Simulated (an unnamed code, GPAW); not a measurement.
# Second-order optical response of TlSe (model structure)

How strongly does TlSe (model structure) double the frequency of light? The structure is a model built here, which may or may not match a known phase. The cell is first relaxed with the unnamed code.

Calculated with GPAW 26.7.0; DFT, RPBE, plane-wave PAW (GPAW data sets), scalar-relativistic, independent-particle second-harmonic generation.

## (1) Set-up

The cell holds 4 atoms: 2 Tl and 2 Se. Its edges and angles: a = 4.089 Å, b = 4.089 Å, c = 34.524 Å, α = 90.0°, β = 90.0°, γ = 120.0°. All In replaced by Tl in a single layer of InSe. Vacuum lies along c. The height across the vacuum is the one that the program set for its solve, not the one typed.

## (2) Relaxation

Spectra hang on bond lengths, so the cell is first brought to its minimum.

This step: DFT, RPBE, plane-wave PAW, default files, scalar-relativistic, relaxation (unnamed code).

File input.yaml:

```yaml
crystal:
  lattice:
    - [4.0890384365, 0.0, 0.0]
    - [-2.0445192182, 3.541211163, 0.0]
    - [0.0, 0.0, 21.30730456]
  atoms:
    - { symbol: Tl, position: [0.0, 0.0, 0.56624279] }
    - { symbol: Tl, position: [0.0, 0.0, 0.43375721] }
    - { symbol: Se, position: [0.3333333333, 0.6666666667, 0.62582535] }
    - { symbol: Se, position: [0.3333333333, 0.6666666667, 0.37417465] }
  periodic: [true, true, false]
kpoints:
  mp_grid: { grid: [6, 6, 1] }
scf:
  occupations: { method: fermi_dirac, width: 0.05 }
hamiltonian:
  xc: rpbe
output:
  forces: true
  stress: true
relax:
  f_tol: 0.02
  max_steps: 50
  cell: {}
```

Run with:

```sh
> dft run input.yaml --threads 1 --pin off --max-ram 4096MiB --backend cpu --events-out ev --progress --plain --runs-dir out
```

Numbers of over 12 decimals in the logs are rounded to 6 here.

The program printed:

```text
[...]
cell:  # Å, volume = 563.8558 Å³
    - [4.342684, -3.065810296705585e-11, 0]
    - [-2.171342, 3.760874, 0]
    - [0, 0, 34.523996]
  atoms:
    - { symbol: Tl, position: [1.8164763037779302e-17, -3.700743415525171e-17, 0.351640] }
    - { symbol: Tl, position: [1.8842671120700815e-17, -3.700743415524618e-17, 0.265534] }
    - { symbol: Se, position: [0.333333, 0.666667, 0.388086] }
    - { symbol: Se, position: [0.333333, 0.666667, 0.229088] }
[key lines of the parts left out:]
SCF converged after 10 iterations
Free energy (F): -33869.358209 eV
Fermi energy:    -5.582771 eV
P = ½ c Tr σ = 0.0205 N/m
```

Run time: 46 s. Hardware: 1 thread of Arm Neoverse V2, shared host; peak memory 0.6 GiB.

With the open boundary the program solves in a cell lengthened to 34.5 Å along the normal; volumes below are of that cell.

Step by step:

| step | energy less that of the first step (eV) | largest force component (eV/Å) | volume (Å³) |
| --- | --- | --- | --- |
| 1 | 0.0000 | 0.7914 | 499.91 |
| 2 | -0.1834 | 0.4651 | 517.94 |
| 3 | -0.2562 | 0.0488 | 538.59 |
| 4 | -0.2763 | 0.0181 | 558.66 |
| 5 | -0.2772 | 0.0046 | 563.86 |
| 6* | -0.2796 | 0.0050 | 563.86 |

Relaxation steps marked * repeat the geometry before them on a plane-wave basis chosen anew for their cell, so energy and pressure can jump there.

The run keeps the 12 symmetry operations that it works with, so distortions that break them were not tested.

| cell as run | before | after | change |
| --- | --- | --- | --- |
| a (Å) | 4.089 | 4.343 | +6.2 % |
| b (Å) | 4.089 | 4.343 | +6.2 % |

The atoms that moved most (Å, along periodic axes as changes of fractional coordinates times the final cell, across vacuum about the mean position):

| atom | dx | dy | dz | length |
| --- | --- | --- | --- | --- |
| Tl2 | 0.000 | 0.000 | -0.075 | 0.075 |
| Tl1 | 0.000 | 0.000 | 0.075 | 0.075 |
| Se3 | 0.000 | 0.000 | 0.064 | 0.064 |
| Se4 | 0.000 | 0.000 | -0.064 | 0.064 |

The relaxed structure:

```cif
data_structure
_symmetry_space_group_name_H-M 'P 1'
_symmetry_Int_Tables_number 1
_cell_length_a 4.3427
_cell_length_b 4.3427
_cell_length_c 34.5240
_cell_angle_alpha 90.000
_cell_angle_beta 90.000
_cell_angle_gamma 120.000
_cell_volume 563.86
loop_
_atom_site_label
_atom_site_type_symbol
_atom_site_fract_x
_atom_site_fract_y
_atom_site_fract_z
_atom_site_occupancy
Tl1 Tl 0.00000 0.00000 0.35164 1
Tl2 Tl 0.00000 0.00000 0.26553 1
Se3 Se 0.33333 0.66667 0.38809 1
Se4 Se 0.33333 0.66667 0.22909 1
```

The relaxation ends with a largest force component of 0.005 eV/Å.

## (3) Ground state

The self-consistent density comes first; it also tells whether there is a gap, which decides the occupations and the need for a Drude term.

This step: DFT, RPBE, plane-wave PAW (GPAW data sets), scalar-relativistic, ground state (GPAW 26.7.0).

The cell differs from the one that the last finished run ended in (c 34.524 → 21.307 Å).

File gs.py:

```python
from ase import Atoms
from ase.dft.bandgap import bandgap
from gpaw import GPAW, PW, FermiDirac

atoms = Atoms(['Tl', 'Tl', 'Se', 'Se'],
              cell=[[4.342683596892, -0.000000000029, 0.000000000000],
                    [-2.171341798421, 3.760874315521, 0.000000000000],
                    [0.000000000000, 0.000000000000, 21.307304560000]],
              scaled_positions=[[0.000000000000, 1.000000000000, 0.569758188100],
                                [0.000000000000, 1.000000000000, 0.430241811900],
                                [0.333333333333, 0.666666666667, 0.628810907700],
                                [0.333333333333, 0.666666666667, 0.371189092300]],
              pbc=[True, True, False])
atoms.calc = GPAW(mode=PW(400), xc='RPBE', kpts={'size': (6, 6, 1), 'gamma': True},
                  occupations=FermiDirac(0.05), maxiter=150, txt='gs.txt')
print('energy (eV)', atoms.get_potential_energy())
print('Fermi level (eV)', atoms.calc.get_fermi_level())
print('valence electrons', atoms.calc.get_number_of_electrons())
print('gap (eV)', bandgap(atoms.calc, output=None)[0])
print('direct gap (eV)', bandgap(atoms.calc, direct=True, output=None)[0])
atoms.calc.write('gs.gpw')
```

Run with:

```sh
> OMP_NUM_THREADS=1 python gs.py
```

The program printed:

```text
__  _  _
 | _ |_)|_||  |
 |__||  | ||/\| - 26.7.0

Versions:
  Python: 3.12.14
  ASE:    3.29.0
  Numpy:  2.5.5
  Scipy:  1.18.1
  Libxc:  7.0.0

Input parameters:
  mode=PW(ecut=400.0),
  kpts=MonkhorstPack(size=(6, 6, 1), gamma=True),
  maxiter=150,
  occupations=Occupations(name='fermi-dirac', width=0.05, fixmagmom=False),
  xc=XC(name='RPBE')

Diagonalizing LCAO Hamiltonian
Converting LCAO to pw mode

[...]
|         24 |         3.598 |     0.000 |
|         25 |         3.598 |     0.000 |

Gap: 0.342 eV
Transition (v -> c):
  (s=0, k=1, n=18, [0.17, 0.00, 0.00]) -> (s=0, k=0, n=19, [0.00, 0.00, 0.00])
Direct/indirect transitions are different
Direct gap: 0.431 eV
Transition at: (s=0, k=0, n=18, [0.00, 0.00, 0.00])
vacuum-level: 3.610  # V

--- standard output ---
energy (eV) -11.282505
Fermi level (eV) -1.972846
valence electrons 38.0
gap (eV) 0.341802
direct gap (eV) 0.431450
[key lines of the parts left out:]
Converged in 10 steps
Free energy:     -11.283488
dipole moment: (-19.759001, -29.742949, 0.000174)  # |e|*Ang
```

This step gave:

```
energy                 : -11.28 eV
Fermi energy           : -1.973 eV
gap on the k-mesh      : 0.3418 eV
direct gap on the mesh : 0.4315 eV
electrons              : 38
```

There is a gap, 0.34 eV on this mesh (points off the mesh can give less).

## (4) Momentum matrix elements

First the matrix elements, on the mesh without point-group folding.

This step: DFT, RPBE, plane-wave PAW (GPAW data sets), scalar-relativistic, bands at fixed density, momentum matrix elements (GPAW 26.7.0).

File nlo.py:

```python
from ase.dft.bandgap import bandgap
from gpaw import GPAW, FermiDirac
from gpaw.nlopt.matrixel import make_nlodata

calc = GPAW('gs.gpw').fixed_density(kpts={'size': (18, 18, 1), 'gamma': True}, nbands=41, convergence={'bands': 35},
                                    occupations=FermiDirac(0.001), symmetry={'point_group': False, 'time_reversal': True}, txt='nlo.txt')
print('gap (eV)', bandgap(calc, output=None)[0])
print('direct gap (eV)', bandgap(calc, direct=True, output=None)[0])
print('top band over the Fermi level (eV)', min(calc.get_eigenvalues(kpt=k)[34] for k in range(len(calc.get_ibz_k_points()))) - calc.get_fermi_level())
calc.write('nlo.gpw', mode='all')
make_nlodata('nlo.gpw', ni=7, nf=35).write('mml.npz')
```

Run with:

```sh
> OMP_NUM_THREADS=1 python nlo.py
```

The program printed:

```text
Diagonalizing LCAO Hamiltonian
Converting LCAO to pw mode
convergence criteria:
- Maximum integral of absolute [eigenst]ate change: 4e-08 eV^2 / valence electron
maximum number of iterations: 150

SCF iterations
|iter     |      energy | eigst |  dens |
|iter:   1||             | +2.47 |       |
|iter:   2||             | +1.15 |       |
|iter:   3||             | +0.49 |       |
[...]
|iter:  12||             | -6.49 |       |
|iter:  13||             | -7.18 |       |
|iter:  14||             | -7.64c|       |
SCF steps: 14
  __  _  _
 | _ |_)|_||  |
[...]
Python: 3.12.14
  ASE:    3.29.0
  Numpy:  2.5.5
  Scipy:  1.18.1
  Libxc:  7.0.0

Input parameters:
  mode=PW(ecut=400.0),
  convergence={'bands': 35},
  gpts=array([ 21,  21, 100]),
  kpts=MonkhorstPack(size=(18, 18, 1), gamma=True),
  maxiter=150,
  nbands=41,
  occupations=Occupations(name='fermi-dirac', width=0.001, fixmagmom=False),
  parallel={},
  symmetry=Symmetry(point_group=False),
  xc=XC(name='RPBE')

--- standard output ---
gap (eV) 0.328329
direct gap (eV) 0.431450
top band over the Fermi level (eV) 9.116763
Calculating momentum matrix elements for spin channel 0.
```

## (5) Second-harmonic generation

The second-order response, which needs sums over three bands.

This step: DFT, RPBE, plane-wave PAW (GPAW data sets), scalar-relativistic, independent-particle second-harmonic generation (GPAW 26.7.0).

File shg.py:

```python
import numpy as np
from gpaw.mpi import world
from gpaw.nlopt.basic import NLOData
from gpaw.nlopt.shg import get_shg

nlodata = NLOData.load('mml.npz', comm=world)
w = np.linspace(0.05, 6, 121)
for pol in ['xxy']:
    x = get_shg(nlodata, freqs=w, eta=0.1, pol=pol, eshift=0, gauge='lg', out_name=f'shg_{pol}.npy')
    np.savetxt(f'shg_{pol}.txt', np.c_[w, x[1].real * 1e12, x[1].imag * 1e12], fmt='%.5g', header='eV, Re and Im chi(2) in pm/V')
```

Run with:

```sh
> OMP_NUM_THREADS=1 python shg.py
```

The program printed:

```text

--- standard output ---
Calculating SHG spectrum (in 1 cores).
Calculation in the lg gauge for element xxy.
```

Read-outs, printed or worked out from the files:

```
largest chi(2) component at low energy : 651.3 nm pm/V
largest chi(2) at a resonance          : 1208 nm pm/V
```

|χ(2)(−2ω;ω,ω)|, xxy against pump photon energy:

pump photon energy (eV), |χ(2)(−2ω;ω,ω)|, xxy (nm pm/V) and a bar:
```
     0.25        765 ###################
     0.50       1187 ##############################
     0.75        891 ######################
     1.00        559 ##############
     1.25        411 ##########
     1.50        380 #########
     1.75        257 ######
     2.00        496 ############
     2.25        558 ##############
     2.50        542 #############
     2.75        495 ############
     3.00        243 ######
     3.25        108 ##
     3.50        133 ###
     3.75        198 #####
     4.00        140 ###
     4.25         33 
     4.50         54 #
     4.75        246 ######
     5.00         54 #
     5.25         32 
     5.50         38 
     5.75         36 
     6.00         23
```

## (6) Shift current

Without inversion, absorption moves charge within the cell, which gives a direct current under uniform light.

This step: DFT, RPBE, plane-wave PAW (GPAW data sets), scalar-relativistic, independent-particle shift current (GPAW 26.7.0).

File shift.py:

```python
import numpy as np
from gpaw.mpi import world
from gpaw.nlopt.basic import NLOData
from gpaw.nlopt.shift import get_shift

nlodata = NLOData.load('mml.npz', comm=world)
w = np.linspace(0.0, 8, 121)
for pol in ['xxy']:
    x = get_shift(nlodata, freqs=w, eta=0.1, pol=pol, eshift=0, Etol=0.01, out_name=f'shift_{pol}.npy')
    np.savetxt(f'shift_{pol}.txt', np.c_[w, x[1].real * 1e6], fmt='%.5g', header='eV, sigma in uA/V^2')
```

Run with:

```sh
> OMP_NUM_THREADS=1 python shift.py
```

The program printed:

```text

--- standard output ---
Calculating shift current (in 1 cores).
Calculation for element xxy.
```

Read-outs, printed or worked out from the files:

* largest shift conductivity in size: 33.64 nm uA/V²

The shift-current conductivity, xxy by photon energy:

| photon energy (eV) | shift-current conductivity, xxy (nm uA/V²) |
| --- | --- |
| 0.0 | 0 |
| 0.2 | 0.356 |
| 0.4 | 0.854 |
| 0.6 | 1.85 |
| 0.8 | 5.32 |
| 1.0 | 16.4 |
| 1.2 | 27.3 |
| 1.4 | 26.5 |
| 1.6 | 19.4 |
| 1.8 | 25.7 |
| 2.0 | 17.8 |
| 2.2 | 1.37 |
| 2.4 | -31.1 |
| 2.6 | -10.9 |
| 2.8 | -7.14 |
| 3.0 | -0.708 |
| 3.2 | 9.25 |
| 3.4 | 11.0 |
| 3.6 | 17.9 |
| 3.8 | 18.1 |
| 4.0 | 32.2 |
| 4.2 | 18.5 |
| 4.4 | 28.5 |
| 4.6 | 20.3 |
| 4.8 | 28.5 |
| 5.0 | 33.6 |
| 5.2 | 29.7 |
| 5.4 | 18.4 |
| 5.6 | 18.3 |
| 5.8 | 23.6 |
| 6.0 | 14.2 |
| 6.2 | 8.86 |
| 6.4 | -0.414 |
| 6.6 | -2.28 |
| 6.8 | 3.58 |
| 7.0 | 4.06 |
| 7.2 | 2.32 |
| 7.4 | 0.927 |
| 7.6 | 0.769 |
| 7.8 | 1.32 |
| 8.0 | 2.41 |

## (7) Broadening in the shift current, 0.2 eV

Only the lines' width or shape changes, not the transitions.

File shift.py:

```python
import numpy as np
from gpaw.mpi import world
from gpaw.nlopt.basic import NLOData
from gpaw.nlopt.shift import get_shift

nlodata = NLOData.load('mml.npz', comm=world)
w = np.linspace(0.0, 8, 121)
for pol in ['xxy']:
    x = get_shift(nlodata, freqs=w, eta=0.2, pol=pol, eshift=0, Etol=0.01, out_name=f'shift_{pol}.npy')
    np.savetxt(f'shift_{pol}.txt', np.c_[w, x[1].real * 1e6], fmt='%.5g', header='eV, sigma in uA/V^2')
```

Run with:

```sh
> OMP_NUM_THREADS=1 python shift.py
```

The program printed:

```text

--- standard output ---
Calculating shift current (in 1 cores).
Calculation for element xxy.
```

This step gave:

| Quantity | Value |
| --- | --- |
| largest shift conductivity in size | 27.99 nm uA/V² |

Shift-current conductivity, xxy against photon energy:

| photon energy (eV) | shift-current conductivity, xxy (nm uA/V²) |
| --- | --- |
| 0.0 | 0 |
| 0.2 | 0.681 |
| 0.4 | 1.60 |
| 0.6 | 3.30 |
| 0.8 | 7.38 |
| 1.0 | 15.4 |
| 1.2 | 21.8 |
| 1.4 | 21.8 |
| 1.6 | 19.8 |
| 1.8 | 19.3 |
| 2.0 | 14.0 |
| 2.2 | 0.485 |
| 2.4 | -15.1 |
| 2.6 | -9.03 |
| 2.8 | -4.18 |
| 3.0 | 0.993 |
| 3.2 | 7.48 |
| 3.4 | 11.6 |
| 3.6 | 16.1 |
| 3.8 | 19.5 |
| 4.0 | 25.1 |
| 4.2 | 21.9 |
| 4.4 | 23.3 |
| 4.6 | 22.5 |
| 4.8 | 26.0 |
| 5.0 | 28.0 |
| 5.2 | 25.6 |
| 5.4 | 20.2 |
| 5.6 | 19.2 |
| 5.8 | 19.2 |
| 6.0 | 13.5 |
| 6.2 | 8.34 |
| 6.4 | 2.77 |
| 6.6 | 0.919 |
| 6.8 | 2.96 |
| 7.0 | 3.52 |
| 7.2 | 2.58 |
| 7.4 | 1.67 |
| 7.6 | 1.42 |
| 7.8 | 1.69 |
| 8.0 | 1.95 |

## (8) What came out

```json
{
  "largest chi(2) component at low energy (second-harmonic generation, xxy)": "651 nm pm/V",
  "largest shift conductivity in size (shift current)": "33.6 nm uA/V²",
  "largest shift conductivity in size (broadening in the shift current, 0.2 eV)": "28.0 nm uA/V²"
}
```

What this shows: The largest component at low energy is 651 nm pm/V; the highest resonance of the components run reaches 1208 nm pm/V on the program's fine grid, a height that hangs on mesh and broadening. Heights and fine structure depend on the k-mesh and the broadening typed. These are independent-particle sums without local fields or excitons, and a gap that is too small makes χ(2) too large. The scripts print values over the cell's volume; the tables give them times the cell height, 2.13 nm. Spin-orbit coupling is left out although heavy atoms are present. Besides steps told in other documents, this task had 1 step that the program refused or didn't finish; those not told in a step above aren't shown.

[Machine, clock and banner lines and Python warnings are left out of the logs.]

[Logs are printed without paths, hosts, clocks, repeated set-up lines and the standing remarks that a program may print on its own settings, such as how far it seeks lower states.]

[Hosts, paths, dates, database ids (printed as entryN), source tags and the programs' standing remarks are cut or masked in the printed files.]
